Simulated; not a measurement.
**Formation energy and levels of the self-interstitial Al_i (4-fold void) in AlN (F-43m)**

Wanted: the transition levels of a self-interstitial in AlN (F-43m), from a cell of 54 host atoms with 1 Al put in.

Method: place-levels on r2SCAN runs: charge-transition levels and formation energies with image-charge correction and potential alignment at the atomic sites; PAW set soft_1.

## (1) The starting structure

The cell holds 55 atoms: 28 Al and 27 N. Cell: a = 9.269 Å, b = 9.269 Å, c = 9.269 Å, α = 60.0°, β = 60.0°, γ = 60.0°. It derives from AlN (space group F-43m). Nearest the centre at fractional (0.250, 0.917, 0.250): Al55 at 0.00 Å, Al21 at 1.89 Å, Al19 at 1.89 Å, Al3 at 1.89 Å, Al33 at 1.89 Å, N20 at 2.18 Å, N4 at 2.18 Å, N2 at 2.18 Å.

Structure file:

```xyz
55
Lattice="0.0000 6.5542 6.5542 6.5542 0.0000 6.5542 6.5542 6.5542 0.0000" Properties=species:S:1:pos:R:3 pbc="T T T"
Al    0.0000    0.0000    0.0000
N     1.0924    1.0924    1.0924
Al    2.1847    2.1847    0.0000
N     3.2771    3.2771    1.0924
Al    4.3695    4.3695    0.0000
N     5.4618    5.4618    1.0924
Al    2.1847    0.0000    2.1847
N     3.2771    1.0924    3.2771
Al    4.3695    2.1847    2.1847
N     5.4618    3.2771    3.2771
Al    6.5542    4.3695    2.1847
N     7.6466    5.4618    3.2771
Al    4.3695    0.0000    4.3695
N     5.4618    1.0924    5.4618
Al    6.5542    2.1847    4.3695
N     7.6466    3.2771    5.4618
Al    8.7389    4.3695    4.3695
N     9.8313    5.4618    5.4618
Al    0.0000    2.1847    2.1847
N     1.0924    3.2771    3.2771
Al    2.1847    4.3695    2.1847
N     3.2771    5.4618    3.2771
Al    4.3695    6.5542    2.1847
N     5.4618    7.6466    3.2771
Al    2.1847    2.1847    4.3695
N     3.2771    3.2771    5.4618
Al    4.3695    4.3695    4.3695
N     5.4618    5.4618    5.4618
Al    6.5542    6.5542    4.3695
N     7.6466    7.6466    5.4618
Al    4.3695    2.1847    6.5542
N     5.4618    3.2771    7.6466
Al    6.5542    4.3695    6.5542
N     7.6466    5.4618    7.6466
Al    8.7389    6.5542    6.5542
N     9.8313    7.6466    7.6466
Al    0.0000    4.3695    4.3695
N     1.0924    5.4618    5.4618
Al    2.1847    6.5542    4.3695
N     3.2771    7.6466    5.4618
Al    4.3695    8.7389    4.3695
N     5.4618    9.8313    5.4618
Al    2.1847    4.3695    6.5542
N     3.2771    5.4618    7.6466
Al    4.3695    6.5542    6.5542
N     5.4618    7.6466    7.6466
Al    6.5542    8.7389    6.5542
N     7.6466    9.8313    7.6466
Al    4.3695    4.3695    8.7389
N     5.4618    5.4618    9.8313
Al    6.5542    6.5542    8.7389
N     7.6466    7.6466    9.8313
Al    8.7389    8.7389    8.7389
N     9.8313    9.8313    9.8313
Al    7.6466    3.2771    7.6466
```

The host's dielectric constants go in as inputs: 4.64 for the electrons alone, 8.51 with the ions, computed on the host (DFPT, PBEsol, on the r2SCAN cell), and a cell off the functional's own equilibrium shifts the ionic part.

The cell's shortest repeat is 9.3 Å.

## (2) Charge states

A transition level is the Fermi level at which two charge states cost the same, so each charge needs its own total energy, at its own relaxed structure.

Each atom starts 0.05 Å or so off its site in a random direction: a symmetric start keeps its symmetry, and would miss off-centre moves and Jahn–Teller distortions. Forces are taken at one point at (¼, ¼, ¼). The cell holds 1 electron fewer than the neutral one, with a uniform background that keeps it neutral on the whole.

The sampling was tested on the host first: at the k-points planned (1x1x1 shifted 0.25 0.25 0.25) its energy lies 0.045 eV an atom from the dense-mesh value, so the final energies take a denser sampling.

One of the inputs; charge, spin and start change from state to state.

qp1.relax/input.yaml reads:

```yaml
crystal:
  lattice:
    - [0.0, 2.18472995, 2.18472995]
    - [2.18472995, 0.0, 2.18472995]
    - [2.18472995, 2.18472995, 0.0]
  atoms:
    - { symbol: Al, position: [0.0, 0.0, 0.0] }
    - { symbol: "N", position: [0.25, 0.25, 0.25] }
  supercell: [3, 3, 3]
  defects: [{ interstitial: { symbol: Al, position: [0.25, 0.916667, 0.25] } }]
total_charge: 1
basis:
  ecutwfc: 500
  xc_grid: 2
hamiltonian:
  xc: r2scan
  pseudopotentials: { kind: paw, paw: { folder: soft_1 } }
kpoints:
  mp_grid: { grid: [1, 1, 1], shift: [0.25, 0.25, 0.25] }
scf:
  occupations: { method: fixed }
  max_iter: 100
output:
  forces: true
  charged_corrections: { epsilon: 4.64, static_epsilon: 8.51 }
relax:
  f_tol: 0.02
  max_steps: 80
  random_displacement: { amplitude: 0.05, seed: 7515 }
checkpoint:
  write: "../qp1.relax.run"
  compress: false
  write_wavefunctions: true
  write_every: 100000
```

Launch:

```sh
$ dft run input.yaml --threads 4 --pin off --max-ram 7536MiB --backend cpu --events-out ev --progress --plain --runs-dir out
```

The relaxed structure is kept and the sampling changed to a 2×2×2 shifted mesh.

The run of this state that the levels use, under r2SCAN:

qp1.point/input.yaml reads:

```yaml
crystal:
  checkpoint: "../qp1.relax.run"
  host: checkpoint
total_charge: 1
basis:
  ecutwfc: 500
  xc_grid: 2
hamiltonian:
  xc: r2scan
  pseudopotentials: { kind: paw, paw: { folder: soft_1 } }
kpoints:
  mp_grid: { grid: [2, 2, 2], shift: [0.5, 0.5, 0.5] }
scf:
  occupations: { method: fermi_dirac, width: 0.01 }
  max_iter: 100
output:
  forces: true
  eigenvalues: true
  charged_corrections:
    epsilon: 4.64
    static_epsilon: 8.51
    defect_position: [0.25, 0.916667, 0.25]
  eigenstates: { localisation: true }
  populations: true
  band_densities: [{ bands: [v1, v1] }, { bands: [c1, c1] }]
  write_density: true
  write_potential: true
  volumetric_format: npy
checkpoint:
  read: "../qp1.relax.run"
  write: "../qp1.point.run"
  compress: false
  write_wavefunctions: false
  write_every: 100000
```

Relaxations under r2SCAN at one point at (¼, ¼, ¼); times on 4 threads of Arm Neoverse V2, shared host:

| charge | moment (μB) | occupations | outcome | steps | largest displacement against the far atoms (Å) | time |
| --- | --- | --- | --- | --- | --- | --- |
| 0 | 1 | fixed | converged | 16 | 1.04 | 4.2 min |
| +1 | 0 | fixed | converged | 19 | 0.68 | 2 min |
| +2 | 1 | fixed | converged | 18 | 0.85 | 4.1 min |
| +3 | 0 | fixed | converged | 8 | 0.31 | 53 s |

Single points under r2SCAN at a 2×2×2 shifted mesh; times on 4 threads of Arm Neoverse V2, shared host:

| charge | moment (μB) | occupations | outcome | time |
| --- | --- | --- | --- | --- |
| 0 | 1 | fermi-dirac | converged | 93 s |
| +1 | 0 | fermi-dirac | converged | 38 s |
| +2 | 1 | fermi-dirac | converged | 90 s |
| +3 | 0 | fermi-dirac | converged | 39 s |

Distances (Å) from Al55 to the nearest atoms after relaxation with r2SCAN:

| charge | moment (μB) | 1. | 2. | 3. | 4. | 5. | 6. |
| --- | --- | --- | --- | --- | --- | --- | --- |
| 0 | 1 | N 1.76 | N 1.92 | N 1.92 | Al 2.16 | Al 2.25 | Al 2.42 |
| +1 | 0 | N 1.78 | N 1.94 | N 1.94 | Al 2.05 | Al 2.21 | Al 2.33 |
| +2 | 1 | N 1.81 | N 1.99 | N 1.99 | N 2.18 | N 2.18 | Al 2.18 |
| +3 | 0 | N 2.05 | N 2.05 | N 2.05 | N 2.06 | N 2.06 | N 2.06 |

## (3) place-levels, r2SCAN

A charged cell interacts with its images and the background, and its potential has another zero than the host's. place-levels removes the first by a point-charge model, screened by the static dielectric constant since the ions have relaxed around the charge, and the second by comparing potentials at atoms far from the defect.

The host is a run of the defect-free crystal in the same cutoffs, grids and k-points, so that basis and sampling errors cancel in part in the differences. The host is run in a cell of 2 atoms on a matching mesh. Its band edges are searched through the zone by a band path, so the gap is smaller than, or equal to, that on the mesh. Chemical potentials are energies per atom of Al (fcc), run with the same functional and cutoff.

levels.point.yaml reads:

```yaml
host:
  run: host.point.run
states: [q0_M1.point.run, qp1.point.run, qp2_M1.point.run, qp3.point.run]
geometry_from:
  q0_M1.point.run: q0_M1.relax.run
  qp1.point.run: qp1.relax.run
  qp2_M1.point.run: qp2_M1.relax.run
  qp3.point.run: qp3.relax.run
  host.point.run: host.relax.run
chemical_potentials:
  Al:
    energy: -540.418346
    dataset: <sha256 of the dataset>
epsilon: 4.64
static_epsilon: 8.51
vertical:
  - { from: qp1.point.run, to: qp1.point_neutral.run }
  - { from: qp2_M1.point.run, to: qp2_M1.point_neutral.run }
  - { from: qp3.point.run, to: qp3.point_neutral.run }
```

Launch:

```sh
$ dft place-levels levels.point.yaml -- --threads 4 --pin off --max-ram 7536MiB
```

Numbers of over 12 decimals in the logs are rounded to 6 here.

Output:

```text
[... repeated set-up lines and file paths are left out, and long positions are rounded to six places ...]
(+3/+2) 2.690 eV above the valence edge, 1.228 eV under the conduction edge
(+2/+1) 4.353 eV above the valence edge, in the conduction band; not on the lower envelope
(+1/0) 2.425 eV above the valence edge, 1.493 eV under the conduction edge; not on the lower envelope
(+2/0) 3.389 eV above the valence edge, 0.529 eV under the conduction edge: charges between them are lowest nowhere
formation energy of charge +3: +1.608 eV with the Fermi level at the valence edge
formation energy of charge +2: +4.298 eV with the Fermi level at the valence edge
formation energy of charge +1: +8.650 eV with the Fermi level at the valence edge
formation energy of charge 0: +11.075 eV with the Fermi level at the valence edge
vertical +1 to 0: no energy, since no alignment is typed
  the change from vertical[0].from (qp1.point.run) to vertical[0].to (qp1.point_neutral.run): by its potential at epsilon 4.64 it stands at 0.270 0.937 0.599, with an rms radius of about 3.4 Å (1.9 1.8 2.2 Å across the planes of the cell's vectors); [...]
vertical +2 to 0: no energy, since no alignment is typed
  the change from vertical[1].from (qp2_M1.point.run) to vertical[1].to (qp2_M1.point_neutral.run): by its potential at epsilon 4.64 it stands at 0.229 0.895 0.773, with an rms radius of about 3.9 Å (2.0 2.0 2.8 Å across the planes of the cell's vectors); [...]
vertical +3 to 0: no energy, since no alignment is typed
  the change from vertical[2].from (qp3.point.run) to vertical[2].to (qp3.point_neutral.run): by its potential at epsilon 4.64 it stands at 0.306 0.974 0.309, with an rms radius of about 4.8 Å (2.8 2.8 2.8 Å across the planes of the cell's vectors); [...]
  edges by r2scan, gap 3.918 eV; the host is sampled to repeats of 18.54 Å
  the defect's cells are sampled to repeats of 18.54 Å, like sampling
  charge +3: -25626.7469 eV with its correction of +3.324 eV, at epsilon 8.51, aligned at sites: +0.2202 eV, mean over 24 atomic sites at or beyond 4.63 Å from the defect at [0.2500, 0.9167, 0.2500], with +0.000000 for the charge's moments and without [...]
  charge +2: -25617.3561 eV with its correction of +1.705 eV, at epsilon 8.51, aligned at sites: +0.2605 eV, mean over 24 atomic sites at or beyond 4.63 Å from the defect at [0.2500, 0.9167, 0.2500], with +0.000008 for the charge's moments and without [...]
  charge +1: -25606.3028 eV with its correction of +0.956 eV, at epsilon 8.51, aligned at sites: +0.2368 eV, mean over 24 atomic sites at or beyond 4.63 Å from the defect at [0.2500, 0.9167, 0.2500], with +0.000038 for the charge's moments and without [...]
  charge 0: +0.000 eV for its dipole among its images, +0.000 omitted
  of states[3] (qp3.point.run): it parts from the run at its places by a charge that spreads by about 2.8 Å along one vector (1.3 Å or more is wide), by its potential at epsilon 4.64, taken for that of held ions (one typed too small widens it), where the cell [...]
  of states[2] (qp2_M1.point.run): it parts from the run at its places by a charge that spreads by about 2.8 Å along one vector (1.3 Å or more is wide), by its potential at epsilon 4.64, taken for that of held ions (one typed too small widens it), where the [...]
  of states[1] (qp1.point.run): it parts from the run at its places by a charge that spreads by about 2.2 Å along one vector (1.3 Å or more is wide), by its potential at epsilon 4.64, taken for that of held ions (one typed too small widens it), where the cell [...]
  of states[0] (q0_M1.point.run): its alignment with the host at atomic sites is doubtful: the mean over the far sites moves by -0.0849 eV from their farther parts to their nearer, more than 0.05 eV. [...]
  of vertical[0].from (qp1.point.run): its sublattices stand up to 0.0121 Å off the host's, which by the two runs' forces adds about -0.02 eV to its energy against the host's, and moves the band edges: relax the crystal first, and build the cells on it; [...]
  of vertical[0].to (qp1.point_neutral.run): stability_check_not_made
  of vertical[1].from (qp2_M1.point.run): its sublattices stand up to 0.0058 Å off the host's, which by the two runs' forces adds about +0.02 eV to its energy against the host's, and moves the band edges: relax the crystal first, and build the cells on it; [...]
  of vertical[1].to (qp2_M1.point_neutral.run): its moments are held at its close (magnetization.spin_locking), by a field of 0.008 eV a Bohr magneton, and its energy and levels are of the state that this holds: a run that lets them go can end lower; [...]
  of vertical[2].from (qp3.point.run): it parts from the run at its places by a charge that spreads by about 2.8 Å along one vector (1.3 Å or more is wide), by its potential at epsilon 4.64, taken for that of held ions (one typed too small widens it), where [...]
  vertical[2].to (qp3.point_neutral.run): levels filled in part (TS 0.007 eV): its energy is of no whole electron's
  of vertical[2].to (qp3.point_neutral.run): its moments are held at its close (magnetization.spin_locking), by a field of 0.001 eV a Bohr magneton, and its energy and levels are of the state that this holds: a run that lets them go can end lower; [...]
```

Wall time 0.33 s (4 threads of Arm Neoverse V2, shared host).

Under r2SCAN the gap is 3.92 eV, (+3/+2) 2.69, (+2/+1) 4.35 (outside the gap), (+1/0) 2.42 eV; the steps are inverted, so the lowest state changes at (+2/0) 3.39 eV.

Levels between the charges placed, in eV above the valence top:

|  | gap (eV) | (+3/+2) | (+2/+1) | (+1/0) |
| --- | --- | --- | --- | --- |
| r2SCAN | 3.92 | 2.69 | 4.35 | 2.42 |

Corrections by state:

| charge | moment (μB) | image terms and alignment (eV) | band filling (eV) | ε used | over the lowest of its charge, as the program ranks them, band filling apart (eV) |
| --- | --- | --- | --- | --- | --- |
| +3 | 0.0 | 3.324 | - | 8.51 | 0.000 |
| +2 | 1.0 | 1.705 | - | 8.51 | 0.000 |
| +1 | 0.0 | 0.956 | - | 8.51 | 0.000 |
| 0 | 1.0 | 0.000 | - | - | 0.000 |

The charged structures listed were also run neutral, and place-levels reads from each pair, by the potential or the spins, how wide the charge is by which they differ; that can be the carrier of either run.

| charge | rms radius (Å) | spread where it is widest against the cell (Å) | wide from (Å) | reading |
| --- | --- | --- | --- | --- |
| +3 | 4.8 | 2.80 | 1.31 | wide |
| +2 | 3.9 | 2.80 | 1.31 | wide |
| +1 | 3.4 | 2.15 | 1.31 | wide |

The neutral runs of these pairs need not share the spin of the lowest neutral state, and very wide values only mean spread over the cell.

From the program's caveats on the states, each cut to its opening words:

- charge +3, +2 (1 μB): it parts from the run at its places by a charge that spreads by about 2.8 Å along one vector (1.3 Å or more is wide), by its potential at epsilon 4.64, taken [...]
- charge +3: its alignment with the host at atomic sites is doubtful: the mean over the far sites moves by -0.0933 eV from their farther parts to their nearer, more than [...]
- charge +2 (1 μB): its alignment with the host at atomic sites is doubtful: the mean over the far sites moves by -0.0689 eV from their farther parts to their nearer, more than [...]
- charge +2 (1 μB): its sublattices stand up to 0.0058 Å off the host's, which by the two runs' forces adds about +0.02 eV to its energy against the host's, and moves the band [...]
- charge +2 (1 μB), 0 (1 μB): flagged: stability check not made
- charge +1: it parts from the run at its places by a charge that spreads by about 2.2 Å along one vector (1.3 Å or more is wide), by its potential at epsilon 4.64, taken [...]
- charge +1: its alignment with the host at atomic sites is doubtful: the mean over the far sites moves by -0.0856 eV from their farther parts to their nearer, more than [...]
- charge +1: the far atoms show a dipole or second moment of the defect's charge, for which the correction takes or leaves out 0.424 eV: further moments aren't read, and [...]
- charge +1: its sublattices stand up to 0.0121 Å off the host's, which by the two runs' forces adds about -0.02 eV to its energy against the host's, and moves the band [...]
- charge 0 (1 μB): its alignment with the host at atomic sites is doubtful: the mean over the far sites moves by -0.0849 eV from their farther parts to their nearer, more than [...]
- charge 0 (1 μB): its sublattices stand up to 0.0045 Å off the host's, which by the two runs' forces adds about -0.01 eV to its energy against the host's, and moves the band [...]

The host's formation energy from the elements is -1.603 eV per atom; it sets how far the chemical potentials can move.

Limit set by the element alone; other compounds of these elements are not counted. Chemical potentials from the elements' reference states: Al 0.00 eV, N -3.21 eV. Formation energy by charge state (Al-rich; gap 3.92 eV):

| charge | at valence top (eV) | at conduction bottom (eV) | correction included (eV) |
| --- | --- | --- | --- |
| +3 | 1.61 | 13.36 | 3.32 |
| +2 | 4.30 | 12.13 | 1.70 |
| +1 | 8.65 | 12.57 | 0.96 |
| 0 | 11.08 | 11.08 | 0.00 |

| Fermi level (eV) | lowest formation energy (eV) |
| --- | --- |
| 0.00 | 1.61 |
| 0.36 | 2.68 |
| 0.71 | 3.74 |
| 1.07 | 4.81 |
| 1.42 | 5.88 |
| 1.78 | 6.95 |
| 2.14 | 8.02 |
| 2.49 | 9.09 |
| 2.85 | 10.00 |
| 3.21 | 10.71 |
| 3.56 | 11.08 |
| 3.92 | 11.08 |

Limit set by the element alone; other compounds of these elements are not counted. Chemical potentials from the elements' reference states: N 0.00 eV, Al -3.21 eV. Formation energy by charge state (N-rich; gap 3.92 eV):

| charge | at valence top (eV) | at conduction bottom (eV) | correction included (eV) |
| --- | --- | --- | --- |
| +3 | 4.81 | 16.57 | 3.32 |
| +2 | 7.50 | 15.34 | 1.70 |
| +1 | 11.86 | 15.77 | 0.96 |
| 0 | 14.28 | 14.28 | 0.00 |

Fermi level (eV), lowest formation energy (eV) and a bar from the least value:
```
     0.00       4.81 
     0.36       5.88 ###
     0.71       6.95 #######
     1.07       8.02 ##########
     1.42       9.08 ##############
     1.78      10.15 #################
     2.14      11.23 ####################
     2.49      12.30 ########################
     2.85      13.20 ###########################
     3.21      13.92 #############################
     3.56      14.28 ##############################
     3.92      14.28 ##############################
```

(Part 1 of 2 ends here.)

[Logs are printed without paths, hosts, clocks, repeated set-up lines and the standing remarks that a program may print on its own settings, such as how far it seeks lower states.]

[Hosts, paths, dates, database ids (printed as entryN), source tags and the programs' standing remarks are cut or masked in the printed files.]

[Where a table of states has a column of steps, it counts the stored structures, which are thinned; the runs took as many ionic steps or more.]

[A defect's name tells the site on which it was built; relaxed atoms can leave that site.]

[For some hosts the program warned that the k-mesh of the response run may be too coarse for force constants and the static dielectric constant; such warnings are not shown here.]
